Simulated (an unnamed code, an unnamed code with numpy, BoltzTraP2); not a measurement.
# Strain and the band edges of CuI, part 2 of 2

What does a small strain do to the gap and valleys of CuI? The cell was relaxed beforehand at this level; its volume lies 17.6 % under that of the starting entry.

unnamed code; DFT LDA, scalar-relativistic, plane waves, PAW.

So far. Step 5 (Strained cell: uniform, -0.5 %): The pressure is 0.53 GPa.

## Step 9: Strained cell: along y, -0.5 %

The same strain reversed: the difference of the two runs gives the linear term.

The cell differs from the one that the last finished run ended in (a 4.820 → 4.795 Å, b 4.820 → 4.795 Å, γ 92.6 → 92.1°).

Contents of input.yaml:

```yaml
crystal:
  lattice:
    - [3.3293817427, -3.4512398609, 0.0]
    - [3.3293817427, 3.4512398609, 0.0]
    - [0.0, 0.0, 4.2567156956]
  atoms:
    - { symbol: Cu, position: [0.414817983, 0.585182017, 0.75] }
    - { symbol: Cu, position: [0.585182017, 0.414817983, 0.25] }
    - { symbol: I, position: [0.7840777713, 0.2159222287, 0.75] }
    - { symbol: I, position: [0.2159222287, 0.7840777713, 0.25] }
kpoints:
  mp_grid: { grid: [6, 6, 6] }
hamiltonian:
  xc: lda
scf:
  occupations: { method: gaussian, width: 0.01 }
  n_extra_bands: 7
output:
  forces: true
  stress: true
  eigenvalues: true
  eigenstates: { kpoints: [[0.0, 0.0, 0.0], [0.5, 0.5, 0.0], [0.0, 0.0, 0.0]] }
  write_potential: true
  volumetric_format: npy
relax:
  adjacent_minimum: "off"
  f_tol: 0.002
  max_steps: 30
```

On the command line:

```
$ dft run input.yaml --threads 2 --pin off --max-ram 5120MiB --backend cpu --events-out ev --progress --plain --runs-dir out
```

Numbers of over 12 decimals in the logs are rounded to 6 here.

The program printed:

```text
[...]
Crystal: 4 atoms, lattice volume = 97.824 Å³
Basis set: ecut = 420 eV, 1899 PW (Γ)
Bands: 43, of which v1, the nominal top of the filled ones, is band 36 counted from 1 (35 counted from 0)
Symmetry: 8 space group operations
[...]
k-points: 52 of 216
[...]
--- Relaxed structure (5 steps of the walk, 5 accepted, 0 SCFs on fresh bases) ---
  F+E_penalty+E_count = -27823.26269276 eV   max|allowed force component| = 7.046e-5 eV/Å
  atoms:
    - { symbol: Cu, position: [0.414396, 0.585604, 0.750000] }
    - { symbol: Cu, position: [0.585604, 0.414396, 0.250000] }
    - { symbol: I, position: [0.785139, 0.214861, 0.750000] }
    - { symbol: I, position: [0.214861, 0.785139, 0.250000] }
[key lines of the parts left out:]
SCF converged after 2 iterations
Free energy (F): -27823.262693 eV
Fermi energy:    10.270229 eV
P = ⅓ Tr σ = 0.1518 GPa (1.518 kbar)
```

Elapsed: 8 s, on 2 threads of AMD EPYC 9R45, shared host; peak memory 0.54 GiB; 16 s of CPU time.

From the run's Fermi level; bands 1 to 36 are filled. Levels at the listed points:

```tsv
k1	k2	k3	band 34 (eV)	band 35 (eV)	band 36 (eV)	band 37 (eV)	band 38 (eV)	band 39 (eV)
0	0	0	-2.167	-1.626	-0.4117	0.4117	0.807	1.52
0.5	0.5	0	-1.626	-1.386	-0.8196	0.7389	2.197	3.059
0	0	0	-2.167	-1.626	-0.4117	0.4117	0.807	1.52
```

## Step 10: Strained cell: along z, +0.5 %

A stretch along z gives the potentials and stresses for that axis.

The cell differs from the one that the last finished run ended in (a 4.795 → 4.808 Å, b 4.795 → 4.808 Å, c 4.257 → 4.278 Å, γ 92.1 → 92.3°).

input.yaml, as its differences from that of step 9:

```diff
@@ -2,5 +2,5 @@
   lattice:
-    - [3.3293817427, -3.4512398609, 0.0]
-    - [3.3293817427, 3.4512398609, 0.0]
-    - [0.0, 0.0, 4.2567156956]
+    - [3.3293817427, -3.4685827748, 0.0]
+    - [3.3293817427, 3.4685827748, 0.0]
+    - [0.0, 0.0, 4.277999274]
   atoms:
```

The program printed:

```text
[...]
Crystal: 4 atoms, lattice volume = 98.807 Å³
Basis set: ecut = 420 eV, 1927 PW (Γ)
Bands: 43, of which v1, the nominal top of the filled ones, is band 36 counted from 1 (35 counted from 0)
Symmetry: 8 space group operations
[...]
k-points: 52 of 216
[...]
--- Relaxed structure (3 steps of the walk, 3 accepted, 0 SCFs on fresh bases) ---
  F+E_penalty+E_count = -27823.26223487 eV   max|allowed force component| = 5.824e-4 eV/Å
  atoms:
    - { symbol: Cu, position: [0.414820, 0.585180, 0.750000] }
    - { symbol: Cu, position: [0.585180, 0.414820, 0.25] }
    - { symbol: I, position: [0.783461, 0.216539, 0.750000] }
    - { symbol: I, position: [0.216539, 0.783461, 0.25] }
[key lines of the parts left out:]
SCF converged after 5 iterations
Free energy (F): -27823.262235 eV
Fermi energy:    10.097067 eV
P = ⅓ Tr σ = -0.2947 GPa (-2.947 kbar)
```

Wall time 5.3 s (2 threads); peak memory 0.51 GiB.

From the run's Fermi level; bands 1 to 36 are filled. Levels at the listed points:

```tsv
k1	k2	k3	band 34 (eV)	band 35 (eV)	band 36 (eV)	band 37 (eV)	band 38 (eV)	band 39 (eV)
0	0	0	-2.107	-1.592	-0.4171	0.4171	0.8395	1.491
0.5	0.5	0	-1.611	-1.351	-0.8229	0.7546	2.157	3.083
0	0	0	-2.107	-1.592	-0.4171	0.4171	0.8395	1.491
```

## Step 11: Strained cell: along z, -0.5 %

The opposite sign, so that central differences cancel the even orders.

The cell differs from the one that the last finished run ended in (c 4.278 → 4.235 Å).

input.yaml, as its differences from that of step 10:

```diff
@@ -4,3 +4,3 @@
     - [3.3293817427, 3.4685827748, 0.0]
-    - [0.0, 0.0, 4.277999274]
+    - [0.0, 0.0, 4.2354321171]
   atoms:
```

The program printed:

```text
[...]
Crystal: 4 atoms, lattice volume = 97.824 Å³
Basis set: ecut = 420 eV, 1907 PW (Γ)
Bands: 43, of which v1, the nominal top of the filled ones, is band 36 counted from 1 (35 counted from 0)
Symmetry: 8 space group operations
[...]
k-points: 52 of 216
[...]
--- Relaxed structure (3 steps of the walk, 3 accepted, 0 SCFs on fresh bases) ---
  F+E_penalty+E_count = -27823.26218087 eV   max|allowed force component| = 5.299e-4 eV/Å
  atoms:
    - { symbol: Cu, position: [0.414812, 0.585188, 0.750000] }
    - { symbol: Cu, position: [0.585188, 0.414812, 0.25] }
    - { symbol: I, position: [0.784702, 0.215298, 0.750000] }
    - { symbol: I, position: [0.215298, 0.784702, 0.25] }
[key lines of the parts left out:]
SCF converged after 5 iterations
Free energy (F): -27823.262181 eV
Fermi energy:    10.267121 eV
P = ⅓ Tr σ = 0.3061 GPa (3.061 kbar)
```

Wall time 5.2 s (2 threads); peak memory 0.54 GiB.

From the run's Fermi level; bands 1 to 36 are filled. Levels at the listed points:

```tsv
k1	k2	k3	band 34 (eV)	band 35 (eV)	band 36 (eV)	band 37 (eV)	band 38 (eV)	band 39 (eV)
0	0	0	-2.15	-1.643	-0.3994	0.3994	0.7761	1.578
0.5	0.5	0	-1.604	-1.384	-0.8093	0.7682	2.271	3.102
0	0	0	-2.15	-1.643	-0.3994	0.3994	0.7761	1.578
```

## Step 12: Deformation potentials

Levels of different cells share no zero. Differences between bands need none; single edges are taken against the potential at the nuclei and a deep semicore band.

This step: DFT LDA, scalar-relativistic, plane waves, PAW (unnamed code with numpy post-processing).

Numbers from this step:

| Property | Result |
| --- | --- |
| modulus for uniform scaling (Voigt) | 33.5 GPa |
| conduction volume potential | -2.332 eV, from the deepest semicore band |
| valence volume potential | -3.53 eV, from the deepest semicore band |
| longitudinal constants | 20.9, 63.2, 130.8 GPa, along x, y and z of the run's Cartesian frame, ions relaxed |
| effective acoustic potentials | 3.09, 4.38 eV, electrons and holes, as the scattering model takes them: the volume part, with a shear part where a uniaxial potential or b and d were obtained; below cubic symmetry the r.m.s. over the strain directions that were run, each counted once |
| bulk modulus | 12.2 GPa |
| volume deformation potential of the gap | 1.198 eV, dE_gap/dlnV |
| pressure coefficient of the gap | -21.5 meV/GPa |

Central differences at +-0.005; hydro per unit volume strain; mean over a degenerate set; potential at the nuclei: smooth potential under a Gaussian of 0.2 Å, mean over atoms; neither reference gives absolute potentials. Deformation, by row:

```tsv
strain	band	point	kx (Å⁻¹)	ky (Å⁻¹)	kz (Å⁻¹)	dE/d(strain), from the electrostatic potential at the nuclei (eV)	the same from the deepest semicore band (eV)	lowest branch less the mean (eV)	highest branch less the mean (eV)
hydro	conduction	Γ	0	0	0	-2.401	-2.332	-	-
hydro	conduction	Y	0	0.906	0	-1.141	-1.073	-	-
hydro	valence	Γ	0	0	0	-3.599	-3.53	-	-
xx	conduction	Γ	0	0	0	0.511	0.63	-	-
xx	conduction	Y	0	0.906	0	2.342	2.461	-	-
xx	valence	Γ	0	0	0	-0.746	-0.626	-	-
yy	conduction	Γ	0	0	0	-4.36	-4.056	-	-
yy	conduction	Y	0	0.906	0	0.708	1.013	-	-
yy	valence	Γ	0	0	0	-3.213	-2.909	-	-
zz	conduction	Γ	0	0	0	-3.231	-3.439	-	-
zz	conduction	Y	0	0.906	0	-6.362	-6.57	-	-
zz	valence	Γ	0	0	0	-6.779	-6.987	-	-
```

One per cent more volume, by uniform scaling, moves the gap of 0.82 eV by +12 meV.

## Step 13: Summary of results

| Quantity | Value |
| --- | --- |
| modulus for uniform scaling (Voigt) | 33.5 GPa |
| conduction volume potential | -2.332 eV, from the deepest semicore band |
| valence volume potential | -3.53 eV, from the deepest semicore band |
| longitudinal constants | 20.9, 63.2, 130.8 GPa, along x, y and z of the run's Cartesian frame, ions relaxed |
| effective acoustic potentials | 3.09, 4.38 eV, electrons and holes, as the scattering model takes them: the volume part, with a shear part where a uniaxial potential or b and d were obtained; below cubic symmetry the r.m.s. over the strain directions that were run, each counted once |
| bulk modulus | 12.2 GPa |
| volume deformation potential of the gap | 1.198 eV, dE_gap/dlnV |
| pressure coefficient of the gap | -21.5 meV/GPa |

**Reading.** The gap changes by 1.20 eV per unit of uniform volume strain, and by -22 meV per GPa of hydrostatic pressure. Uniform shrinking of the cell narrows the gap. Pressure strains the axes unevenly, the soft one most, so the pressure coefficient follows from the strain along each axis and is not the volume potential over the bulk modulus. Differences between bands need no reference. Shifts of a single edge depend on the reference, and neither one used here is absolute. Spin–orbit coupling is left out, which can shift and split bands of the heavier elements. A zone-centre mode is imaginary: this structure is unstable and would distort. Principal masses come from a fit over all directions and scatter against single directions by up to about 15 % where the bands are not parabolic. Below cubic symmetry pressure strains the axes unequally, so the pressure coefficient is built from the potentials along the axes and differs from −a/B.

[Launcher and loader lines and one remark on files are left out of these logs.]

[Logs are printed without paths, hosts, clocks, repeated set-up lines and the standing remarks that a program may print on its own settings, such as how far it seeks lower states.]

[Hosts, paths, dates, database ids (printed as entryN), source tags and the programs' standing remarks are cut or masked in the printed files.]
